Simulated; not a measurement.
# The substitutional impurity Y_In in In2O3 (R-3c) at charge 0, part 2 of 2

Wanted: the geometry of Y_In at charge 0 in In2O3 (R-3c), and the states that it brings. We take a cell of 80 host atoms with 1 In taken out and 1 Y put in.

Plane-wave PAW DFT, r2SCAN; relaxation and single points of a defect supercell.

So far: Starting point; Geometry, r2SCAN.

## Step 3: Single point

Level of this step: plane-wave PAW DFT, r2SCAN; single point of a neutral defect supercell on the structure relaxed with r2SCAN; PAW set soft_1.

Defect states can disperse in a cell of this size, so the energy is taken again at a 2×2×2 shifted mesh, on the relaxed structure. This run also reports how far each state near the gap is spread.

The sampling is now a 2×2×2 shifted mesh.

Input file q0.point/input.yaml:

```yaml
crystal:
  checkpoint: "../q0.relax.run"
  host: checkpoint
basis:
  ecutwfc: 500
  xc_grid: 2
hamiltonian:
  xc: r2scan
  pseudopotentials: { kind: paw, paw: { folder: soft_1 } }
kpoints:
  mp_grid: { grid: [2, 2, 2], shift: [0.5, 0.5, 0.5] }
scf:
  occupations: { method: fermi_dirac, width: 0.01 }
  max_iter: 60
output:
  forces: true
  eigenvalues: true
  charged_corrections:
    epsilon: [5.22, 5.22, 4.98]
    static_epsilon: [12.14, 12.14, 15.15]
    defect_position: [0.428533, 0.428533, 0.428533]
  eigenstates: { localisation: true }
  populations: true
  band_densities: [{ bands: [v1, v1] }, { bands: [c1, c1] }]
  write_density: true
  write_potential: true
  volumetric_format: npy
checkpoint:
  read: "../q0.relax.run"
  write: "../q0.point.run"
  compress: false
  write_wavefunctions: false
  write_every: 100000
```

Run with:

```
> dft run input.yaml --threads 4 --pin off --max-ram 15073MiB --backend cpu --events-out ev --progress --plain --runs-dir out
```

Numbers of over 12 decimals in the logs are rounded to 6 here.

What it wrote:

```text
[...]
Warning: the atoms were moved onto the symmetric positions of the space group found under crystal.symmetry.tolerance 1.0e-5 (fractional; [...]
Warning: checkpoint.read: the run can stay near the saved state's solution: 62 site(s) moved relative to the saved geometry (max |Δs| = 5.238e-6 fractional); [...]
crystal.checkpoint: the structure is that of <dir>, a `relax` run, at its step 5: its result, under r2scan at a charge of 0 e; 80 atoms read, 0 with a starting moment; crystal.structure_sha256 for this input is
[...]
Crystal: 80 atoms, lattice volume = 1020.616 Å³
Basis set: ecut = 500 eV, 25859 PW (Γ), exchange–correlation on 180×180×180 points (8 copies of the dense FFT grid, shifted against one another)
Bands: 431, of which v1, the nominal top of the filled ones, is band 351 counted from 1 (350 counted from 0)
Symmetry: 3 space group operations
[...]
k-points: 2 of 8 (time reversal used)
[...]
SCF iter   7: F=-205146.182028 eV  HF=-205146.182028 eV  |F-HF|=1.25e-8  |Δ(HF+E_count)|=   1.45e-8  Δρ=1.53e-6  dr2=2.05e-8  dr2_τ=2.19e-9  ethr=1.42e-11  ⟨swp⟩=7.5  Hψ=4664  notcnv=0
SCF 1 converged in 7 iterations: F = -205146.182028 eV  dr2 = 2.05e-8
[...]
SCF converged after 7 iterations
Free energy (F): -205146.182028 eV
[...]
Internal energy: -205146.182028 eV  (E = F + TS)
E sigma→0 (E₀):  -205146.182028 eV
Fermi energy:    9.691902 eV
[...]
--- Forces (eV/Å), atoms counted from 1 ---
  atom   1  In     0.00000000     0.00000000     0.00379472
  atom   2  Y      0.00000000     0.00000000     0.00441870
  [... 13 atoms left out ...]
  atom  16  O     -0.01140592     0.01488513    -0.00559018
  [... 2 atoms left out ...]
  atom  19  O     -0.01822102    -0.00682098     0.00035095
  [... 7 atoms left out ...]
  atom  27  O      0.01859386     0.00243525    -0.00559018
  atom  28  O      0.00320336     0.01919035     0.00035095
  [... 5 atoms left out ...]
  atom  34  In     0.00551947     0.00343296     0.00540163
  [... 10 atoms left out ...]
  atom  45  O     -0.00718794    -0.01732038    -0.00559018
  [... 4 atoms left out ...]
  atom  50  O      0.01501765    -0.01236937     0.00035095
  [... 13 atoms left out ...]
  atom  64  In     0.00021329    -0.00649648     0.00540163
  [... 16 atoms left out ...]
  max |Σ_I F_I| component: 1.09e-3 eV/Å
--- Band table (eV) ---
[...]
--- Löwdin populations: 80 sites ---
  site symbol       q [e]
     0     In     11.7493
     1      Y      9.7077
  [... 13 atoms left out ...]
    15      O      6.7747
  [... 2 atoms left out ...]
    18      O      6.7691
  [... 7 atoms left out ...]
    26      O      6.7747
    27      O      6.7691
  [... 5 atoms left out ...]
    33     In     11.7493
  [... 10 atoms left out ...]
    44      O      6.7747
  [... 4 atoms left out ...]
    49      O      6.7691
  [... 13 atoms left out ...]
    63     In     11.7493
  [... 16 atoms left out ...]
  spilling = 0.003702 (of n_electrons = 702.000000)
--- Band densities, each state counted as filled ---
  window                                       electrons  max residual (eV)  cut levels
  bands: [v1, v1]                               2.000000             2.8e-9           0
  bands: [c1, c1]                               2.000000             7.1e-5           0
```

Run time: 2.4 min. Hardware: 4 threads of Arm Neoverse V1, shared host; peak memory 5.4 GiB; 9.4 min of CPU time.

Reading the cycles: dr2 is the Hartree energy of the density residual (eV), the measure of convergence; HF is the Harris–Foulkes estimate of the energy, which meets the free energy F at convergence.

Under r2SCAN at a 2×2×2 shifted mesh the largest force component on this structure is 0.02 eV/Å.

From eigenstates.tsv, first k-point; energies on the run's zero. The participation number counts the atoms that a state is spread over, of 80; bands count from 0.

| spin | band | energy (eV) | occupation | participation | largest share on | share |
| --- | --- | --- | --- | --- | --- | --- |
| both | 345 | 8.439 | 2.00 | 48.5 | O8 | 0.04 |
| both | 346 | 8.458 | 2.00 | 52.0 | O35 | 0.03 |
| both | 347 | 8.458 | 2.00 | 49.4 | O39 | 0.03 |
| both | 348 | 8.479 | 2.00 | 54.4 | O16 | 0.02 |
| both | 349 | 8.480 | 2.00 | 49.0 | O78 | 0.03 |
| both | 350 | 8.481 | 2.00 | 43.6 | O18 | 0.04 |
| both | 351 | 10.871 | 0.00 | 79.1 | In72 | 0.01 |
| both | 352 | 12.667 | 0.00 | 78.9 | O18 | 0.01 |
| both | 353 | 13.904 | 0.00 | 73.7 | O39 | 0.02 |
| both | 354 | 13.934 | 0.00 | 72.7 | In31 | 0.02 |
| both | 355 | 13.963 | 0.00 | 57.9 | In4 | 0.04 |

Under r2SCAN at the first k-point of a 2×2×2 shifted mesh, the highest filled state is spread over 44 of 80 atoms, and the lowest empty one, 2.39 eV above it, is spread over 79 of 80 atoms.

Löwdin populations of the atoms near the centre, and their excess over far atoms of the same element, which can also hold differences between inequivalent host sites (the log counts sites from 0):

| atom | distance from the centre (Å) | electrons | excess |
| --- | --- | --- | --- |
| Y2 | 0.05 | 9.708 | - |
| O19 | 2.21 | 6.769 | -0.017 |
| O28 | 2.21 | 6.769 | -0.017 |
| O50 | 2.22 | 6.769 | -0.017 |
| O27 | 2.29 | 6.775 | -0.011 |
| O45 | 2.30 | 6.775 | -0.011 |
| O16 | 2.30 | 6.775 | -0.011 |
| In1 | 3.13 | 11.749 | 0.009 |

Smooth density of the highest filled band in the ac plane at fractional y = 0.429, through the centre, with atoms of Y and O and In within 0.45 Å of it.

Ten steps, logarithmic in the rise over the least value, from '0' (0.00 × 1e-2 Å⁻³) to '9' (3.42 × 1e-2 Å⁻³), each cell a mean:
```
000012343100243100000123310014430
000001345320245420000124432113553
000000234431013420000012443211343
000000011221000210000000123210012
100000000000012221000000000100233
531000011100024553200011100001356
753101234431025775320023431001368
864201357874213576431024675321246
554310258997411245432003688642113
122110024787520012221000245553100
000000001344320000000000011222100
000001211000110000000111000001100
011012343201331100000123320013320
001102456421220210110124543103443
000000245542012331011013454201243
000000013331001110000000122200011
100000000010023211000000000000121
321001221000135653200012100001244
653102455321136886431134542100256
765311468753213677642135886421135
454310258976411245543114799853112
122110024665421012222101468764200
000000001233221000000000023443100
000001210000110000000111000012100
```
Columns run along a (11.6 Å), rows up along c (11.6 Å). Atoms in or near the plane, at fractional coordinates: Y at (0.43, 0.43), O at (0.27, 0.13), In at (0.43, 0.93), O at (0.27, 0.63), In at (0.93, 0.43), O at (0.77, 0.13), In at (0.93, 0.93), O at (0.77, 0.62).

Smooth density of the lowest empty band in the ac plane at fractional y = 0.429, through the centre, with atoms of Y and O and In within 0.45 Å of it.

Ten even steps from '0' (-0.29 × 1e-2 Å⁻³) to '9' (1.39 × 1e-2 Å⁻³), each cell a mean:
```
322222212223212333222222222332123
332222222223210133222221222232002
332222222222321233322222222223212
433222222222223334322233322222333
232222223322222223322223333222222
222221122233222222222222233332223
632221122222222365222222222232225
542222125632222245322221354222222
222222223442222222222222269622222
222223222222222222222332224422222
222222222222222222222222222222222
222222222221111222222222222333333
322222122221222212222222222332123
332221122221122221222222222232002
332222222222112221222222222223212
433222222222221111222223222222333
333222233332222222222223333222222
222222222333222222222222233332223
632222222222222354222222222232225
542222224532221256322221354222222
222222223873222122222222269622222
222223222343222211122222224422222
222222222222222222222222222222222
222222222223333332222222222333333
```
Columns run along a (11.6 Å), rows up along c (11.6 Å). Atoms in or near the plane, at fractional coordinates: Y at (0.43, 0.43), O at (0.27, 0.13), In at (0.43, 0.93), O at (0.27, 0.63), In at (0.93, 0.43), O at (0.77, 0.13), In at (0.93, 0.93), O at (0.77, 0.62).

Valence density in the ac plane at fractional y = 0.429, through the centre, with atoms of Y and O and In within 0.45 Å of it. It is the smooth field of the valence electrons, not physical close to the nuclei.

Ten steps, logarithmic in the rise over the least value, from '0' (0.03 × 1e0 e/Å³) to '9' (9.70 × 1e0 e/Å³), each cell a mean:
```
200001222225788631000012222368875
421001233324799963100012333258998
631000133432468874210012343225888
421000123332124553100001233222355
211000123332122332100001233211233
431000123332123554200001233221345
753101244432113576421012443321246
664311246753112466532113566421125
344321136775310134432112477642002
012211113555310001222111246642100
000001001233321000000100013443200
000000111124554200000011111355531
200001222125777641000012222368875
421001233323677763100012333258998
631000134432367775200012343225898
421000123332124554200001233212355
221000123332112332100001233211233
431000123332123554200011233322345
753101234432123576421012443321246
665311246653112466532113566421125
344321135775310134432112477642002
012211113565320001222111246642100
000001001234321000000100013333200
000000111124554200000011111345531
```
Columns run along a (11.6 Å), rows up along c (11.6 Å). Atoms in or near the plane, at fractional coordinates: Y at (0.43, 0.43), O at (0.27, 0.13), In at (0.43, 0.93), O at (0.27, 0.63), In at (0.93, 0.43), O at (0.77, 0.13), In at (0.93, 0.93), O at (0.77, 0.62).

## Step 4: What came out

```
charge                                                                 : 0
total moment                                                           : none, the run has no spin polarisation
energy gained in the first finished relaxation of this state as set up : 1.56 eV, from the randomly displaced start
largest displacement from the ideal sites                              : 0.08 Å
neighbours of Y2                                                       : O 2.19, O 2.19, O 2.19, O 2.33, O 2.33, O 2.33 Å
move of Y2 off its site                                                : 0.05 Å
highest filled state at the first k-point                              : spread over 44 of 80 atoms
lowest empty state at the first k-point                                : 2.39 eV above it, spread over 79 of 80 atoms
```

What this shows: At charge 0 the cell relaxes by 1.56 eV from its start (a figure that depends in part on that start) in its first finished relaxation; after the last one (r2SCAN) atoms stand up to 0.08 Å from the ideal sites; at the first k-point the highest filled state is spread over 44 of 80 atoms and the lowest empty one lies 2.39 eV above it. place-levels (r2SCAN) holds charge 0 at 0 μB, and puts (+1/0) at 0.00 eV (with band filling) and (0/−1) at 1.82 eV (with band filling) above the valence top, with a gap of 1.80 eV. The energy fell by 1.564 eV from the randomly displaced start; against the sites as typed, O19 ends farthest off, by 0.08 Å, once the mean shift is taken out. Keep in mind: r2SCAN makes the gap too small and tends to spread out bound carriers; spin–orbit coupling, which can matter with heavy atoms, is left out.

[Logs are printed without paths, hosts, clocks, repeated set-up lines and the standing remarks that a program may print on its own settings, such as how far it seeks lower states.]

[Hosts, paths, dates, database ids (printed as entryN), source tags and the programs' standing remarks are cut or masked in the printed files.]

[A defect's name tells the site on which it was built; relaxed atoms can leave that site.]

[For some hosts the program warned that the k-mesh of the response run may be too coarse for force constants and the static dielectric constant; such warnings are not shown here.]
